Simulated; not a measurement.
# SiO2 (P3_121): C_O, q = −2, part 2 of 2

One charge state (−2) of a substitutional impurity in SiO2 (P3_121), run in a cell of 72 host atoms with 1 O taken out and 1 C put in.

Plane-wave PAW DFT, r2SCAN; relaxation and single points of a defect supercell at fixed charge in a uniform background.

So far: Starting point; Geometry, r2SCAN.

**3. Single point on the relaxed structure**

Level of this step: plane-wave PAW DFT, r2SCAN; single point of a charged defect supercell on the structure relaxed with r2SCAN; PAW set soft_1.

Defect states can disperse in a cell of this size, so the energy is taken again at a 2×2×2 shifted mesh, on the relaxed structure. This run also reports how far each state near the gap is spread.

The sampling is now a 2×2×2 shifted mesh.

Contents of qm2.point/input.yaml:

```yaml
crystal:
  checkpoint: "../qm2.relax.run"
  host: checkpoint
total_charge: -2
basis:
  ecutwfc: 500
  xc_grid: 2
hamiltonian:
  xc: r2scan
  pseudopotentials: { kind: paw, paw: { folder: soft_1 } }
kpoints:
  mp_grid: { grid: [2, 2, 2], shift: [0.5, 0.5, 0.5] }
scf:
  occupations: { method: fermi_dirac, width: 0.01 }
  max_iter: 100
output:
  forces: true
  eigenvalues: true
  charged_corrections:
    epsilon: [2.49, 2.49, 2.52]
    static_epsilon: [4.64, 4.64, 4.86]
    defect_position: [0.293394, 0.427913, 0.558959]
  eigenstates: { localisation: true }
  populations: true
  band_densities: [{ bands: [v1, v1] }, { bands: [c1, c1] }]
  write_density: true
  write_potential: true
  volumetric_format: npy
checkpoint:
  read: "../qm2.relax.run"
  write: "../qm2.point.run"
  compress: false
  write_wavefunctions: false
  write_every: 100000
```

On the command line:

```sh
> dft run input.yaml --threads 4 --pin off --max-ram 15073MiB --backend cpu --events-out ev --progress --plain --runs-dir out
```

Numbers of over 12 decimals in the logs are rounded to 6 here.

Output:

```text
[...]
crystal.checkpoint: the structure is that of <dir>, a `relax` run, at its step 11: its result, under r2scan at a charge of -2 e; 72 atoms read, 0 with a starting moment; crystal.structure_sha256 for this input is
[...]
Crystal: 72 atoms, lattice volume = 908.797 Å³
Basis set: ecut = 500 eV, 23025 PW (Γ), exchange–correlation on 144×144×160 points (8 copies of the dense FFT grid, shifted against one another)
Bands: 264, of which v1, the nominal top of the filled ones, is band 192 counted from 1 (191 counted from 0)
Symmetry: 1 space group operations
[...]
k-points: 4 of 8 (time reversal used)
[...]
SCF iter   4: F=-42387.233207 eV  HF=-42387.233207 eV  |F-HF|=1.00e-8  |Δ(HF+E_count)|=   1.45e-7  Δρ=2.50e-6  dr2=6.39e-8  dr2_τ=3.54e-9  ethr=2.60e-11  ⟨swp⟩=13.0  Hψ=8560  notcnv=0
SCF 1 converged in 4 iterations: F = -42387.233207 eV  dr2 = 6.39e-8
[...]
SCF converged after 4 iterations
Free energy (F): -42387.233207 eV
[...]
Internal energy: -42387.233207 eV  (E = F + TS)
E sigma→0 (E₀):  -42387.233207 eV
Fermi energy:    7.745609 eV
[...]
--- Forces (eV/Å), atoms counted from 1 ---
  atom   1  Si    -0.00088726     0.00003934    -0.00040197
  atom   2  Si     0.00777429    -0.00048780     0.00007304
  [... 1 atom left out ...]
  atom   4  O     -0.01097547     0.00359616    -0.00173737
  [... 4 atoms left out ...]
  atom   9  O     -0.00070444     0.00129518    -0.00449563
  atom  10  Si    -0.00544668     0.00510272     0.00430718
  [... 3 atoms left out ...]
  atom  14  C      0.00343174    -0.01074738     0.00418431
  atom  15  O     -0.00242475     0.00576864    -0.00106012
  atom  16  O     -0.01008576     0.00828634    -0.00657296
  [... 13 atoms left out ...]
  atom  30  Si     0.00727834    -0.00559487    -0.00886075
  [... 3 atoms left out ...]
  atom  34  O     -0.00840665     0.00771195    -0.01176709
  atom  35  O      0.01112884     0.00422527     0.01200045
  [... 9 atoms left out ...]
  atom  45  O      0.00285767    -0.00272899    -0.00199002
  [... 27 atoms left out ...]
  max |Σ_I F_I| component: 1.17e-3 eV/Å
[...]
F Makov-Payne    = n/a  (the rows are of the electrons' constant alone; dft place-levels tells what screens the charge)
[...]
--- Band table (eV) ---
[...]
[... further k-points left out ...]
--- Löwdin populations: 72 sites ---
  site symbol       q [e]
     0     Si      2.2099
     1     Si      2.2235
  [... 1 atom left out ...]
     3      O      6.8101
  [... 4 atoms left out ...]
     8      O      6.8078
     9     Si      2.5452
  [... 3 atoms left out ...]
    13      C      5.2467
    14      O      6.8017
    15      O      6.8063
  [... 13 atoms left out ...]
    29     Si      2.5559
  [... 3 atoms left out ...]
    33      O      6.8069
    34      O      6.8109
  [... 9 atoms left out ...]
    44      O      6.7904
  [... 27 atoms left out ...]
  spilling = 0.013746 (of n_electrons = 384.000000)
--- Band densities, each state counted as filled ---
  window                                       electrons  max residual (eV)  cut levels
  bands: [v1, v1]                               2.000000             2.9e-9           0
  bands: [c1, c1]                               2.000000             9.2e-5           0
```

It took 1.8 min on 4 threads of Arm Neoverse V1, shared host; peak memory 5.4 GiB.

Under r2SCAN at a 2×2×2 shifted mesh the largest force component on this structure is 0.02 eV/Å.

From eigenstates.tsv, first k-point; energies on the run's zero. The participation number counts the atoms that a state is spread over, of 72; bands count from 0.

```
spin  band  energy (eV)  occupation  participation  largest share on  share
both   186        2.054        2.00           12.5                O9   0.18
both   187        2.222        2.00            8.3               O34   0.29
both   188        2.283        2.00            5.5                O4   0.31
both   189        3.678        2.00            4.4               C14   0.43
both   190        5.751        2.00            2.6               C14   0.61
both   191        6.503        2.00            2.4               C14   0.63
both   192        9.403        0.00           61.6               O41   0.03
both   193       10.039        0.00           46.6               O18   0.04
both   194       10.218        0.00           47.5                O5   0.04
both   195       10.369        0.00           54.0               O50   0.03
both   196       10.838        0.00           55.4               O33   0.03
```

Under r2SCAN at the first k-point of a 2×2×2 shifted mesh, the highest filled state is spread over 2 of 72 atoms, and the lowest empty one, 2.90 eV above it, is spread over 62 of 72 atoms.

Löwdin populations of the atoms near the centre, and their excess over far atoms of the same element, which can also hold differences between inequivalent host sites (the log counts sites from 0):

```
atom  distance from the centre (Å)  electrons  excess
 C14                          0.59      5.247       -
Si10                          1.42      2.545   0.333
Si30                          1.57      2.556   0.343
 O16                          2.46      6.806   0.006
 O15                          2.66      6.802   0.001
  O9                          2.73      6.808   0.007
 O35                          2.74      6.811   0.010
  O4                          2.76      6.810   0.009
```

Smooth density of the highest filled band in the bc plane at fractional x = 0.293, through the centre, with atoms of Si and O and C within 0.45 Å of it.

Ten steps, logarithmic in the rise over the least value, from '_' (0.00 Å⁻³) to '@' (0.57 Å⁻³), each cell a mean:
```
________________________________________________________
________________________________________________________
________________________________________________________
______________________________......____________________
______________________________......____________________
____________________________....________________________
____________________......____..________________________
__________________..::::------..________....____________
__________..____..::--====++==--::..____....____________
__________..____::--====++++--::________________________
________________::======++**++--::______________________
________________..::::--##@@%%**--::____________________
__________________..--++##%%%%**==::..__________________
__________________..::==++++++==--..____________________
____________________..::::::::::..______________________
__________________________..____________________________
________________________________________________________
________________________________________________________
________________________________________________________
________________________________________________________
________________________________________________________
________________________________________________________
________________________________________________________
________________________________________________________
```
Columns run along b (9.8 Å), rows up along c (10.8 Å). Atoms in or near the plane, at fractional coordinates: Si at (0.26, 0.00), O at (0.42, 0.06), Si at (0.29, 0.50), C at (0.48, 0.52), Si at (0.76, 0.00), O at (0.92, 0.06), Si at (0.77, 0.51), Si at (0.51, 0.65), O at (0.94, 0.55).

Smooth density of the lowest empty band in the bc plane at fractional x = 0.293, through the centre, with atoms of Si and O and C within 0.45 Å of it.

Ten steps, logarithmic in the rise over the least value, from '_' (0.01 × 1e-2 Å⁻³) to '@' (2.39 × 1e-2 Å⁻³), each cell a mean:
```
==++********++==++++==::..::--==++++++**++==++++==--::--
++********++++++++**++++========++++++++++++++**++++++++
++++++++++++++==++++++++==--------====++====++++++++++++
--::--==++++++==========--::__....::--==========++++==--
::--::::==++++++========::__--++--__::==============--..
--==--::==++++++========--..--==--..::--============--..
::::::--==================--::....::::::::----========--
========::....::----======--::::::::..____..::--========
--++++--..::....::------::::::............__..::::..::::
..--==--..::....----::--==++++--..______....--::..==**++
--..--::..__..::--::--++######++::__..::----==--::**%%%%
....::::::::::::::__--**######++..__::====------::==**++
..::::::::::--::..__::==++**++--....::--------==--::..__
--------::::::::::......::::......::----------====------
----------::::::::::::..______..::------------========--
::..::----------------::::..____::--==================--
..::..::==============--::..__....::==++++++++++++==--..
--==::--==++++++++++++====::::==::..==++++++++++++++==..
....--==++++++++++++++++++--..::..::====++++++++++++++--
--==++++======++++++++++++==--::--==----==++++++++++++==
==++++==::..::==++==::::::::==++++==::..--==++==--::::::
::++++--::::::++++--==%%%%++--++++--....--++++====%%%%**
::====--::::==++**--**@@@@**::==++==----==++**--**@@@@##
::==++++++++++++++----****==::==++++++++++++==----****==
```
Columns run along b (9.8 Å), rows up along c (10.8 Å). Atoms in or near the plane, at fractional coordinates: Si at (0.26, 0.00), O at (0.42, 0.06), Si at (0.29, 0.50), C at (0.48, 0.52), Si at (0.76, 0.00), O at (0.92, 0.06), Si at (0.77, 0.51), Si at (0.51, 0.65), O at (0.94, 0.55).

Electrostatic potential energy in the bc plane at fractional x = 0.293, through the centre, with atoms of Si and O and C within 0.45 Å of it. With pseudopotentials it is smooth inside the atoms' cores, unlike the true potential.

Ten even steps from '0' (-32 eV) to '9' (10 eV), each cell a mean:
```
9999861001689999998610016899
9999875335799999999864357999
9999998888999999999988889999
9999999999999998999999999999
8789999999999953589999999999
5468999999999852489999999998
5357899999998754589999999987
1015899999998510158999999985
1015778999998510158778999975
4457877878998644578877678522
4889986312562027999741024000
7999983142240017998611203312
9999984121376479999730015889
9999987534799999999875568999
9999999888999999999998899999
9999999999999999999999999999
7789999999999998899999999999
5468999999999864689999999998
3257999999998633589999999986
0026899999987300378999999873
1037889999986410378999999763
5678778778510255788877775102
7889874224200178898741132001
9999851110322599998511204336
```
Columns run along b (9.8 Å; values clipped at the 3rd and 97th percentile), rows up along c (10.8 Å). Atoms in or near the plane, at fractional coordinates: Si at (0.26, 0.00), O at (0.42, 0.06), Si at (0.29, 0.50), C at (0.48, 0.52), Si at (0.76, 0.00), O at (0.92, 0.06), Si at (0.77, 0.51), Si at (0.51, 0.65), O at (0.94, 0.55).

From the caveats of place-levels on the r2SCAN run of this state at a 2×2×2 shifted mesh, each cut to its opening words:

- charge −2: it parts from the run that its charge is read beside by 2 carriers, of which the mean alone is read, by its potential at epsilon [2.49, 2.49, 2.52], taken for [...]
- charge −2: its displacements don't fall off away from the defect: farther atoms stand 0.065 Å off the host's places

**4. What came out**

| Item | Value |
| --- | --- |
| charge | −2 |
| total moment | none, the run has no spin polarisation |
| energy gained in the first finished relaxation of this state as set up | 6.31 eV, from the randomly displaced start |
| largest displacement from the ideal sites | 0.59 Å |
| neighbours of C14 | Si 1.70, Si 1.70, O 2.77, O 2.85, Si 2.86, O 2.87 Å |
| correction by place-levels, image charge and alignment (r2SCAN) | 1.54 eV |
| move of C14 off its site | 0.59 Å |
| highest filled state at the first k-point | spread over 2 of 72 atoms |
| lowest empty state at the first k-point | 2.90 eV above it, spread over 62 of 72 atoms |

At charge −2 the cell relaxes by 6.31 eV from its start (a figure that depends in part on that start) in its first finished relaxation; after the last one (r2SCAN) atoms stand up to 0.59 Å from the ideal sites; at the first k-point the highest filled state is spread over 2 of 72 atoms and the lowest empty one lies 2.90 eV above it. place-levels (r2SCAN) holds charge −2 at 0 μB, and puts (−1/−2) at 5.96 eV above the valence top, with a gap of 6.60 eV. The energy fell by 6.307 eV from the randomly displaced start; against the sites as typed, C14 ends farthest off, by 0.59 Å, once the mean shift is taken out. Against a neutral run at the same places, place-levels reads the difference in charge as narrow (1.22 Å where it is widest against the cell, wide from 1.48 Å); the carrier so read can be that of either run. Keep in mind: r2SCAN makes the gap too small and tends to spread out bound carriers.

[Logs are printed without paths, hosts, clocks, repeated set-up lines and the standing remarks that a program may print on its own settings, such as how far it seeks lower states.]

[Hosts, paths, dates, database ids (printed as entryN), source tags and the programs' standing remarks are cut or masked in the printed files.]

[A defect's name tells the site on which it was built; relaxed atoms can leave that site.]

[For some hosts the program warned that the k-mesh of the response run may be too coarse for force constants and the static dielectric constant; such warnings are not shown here.]
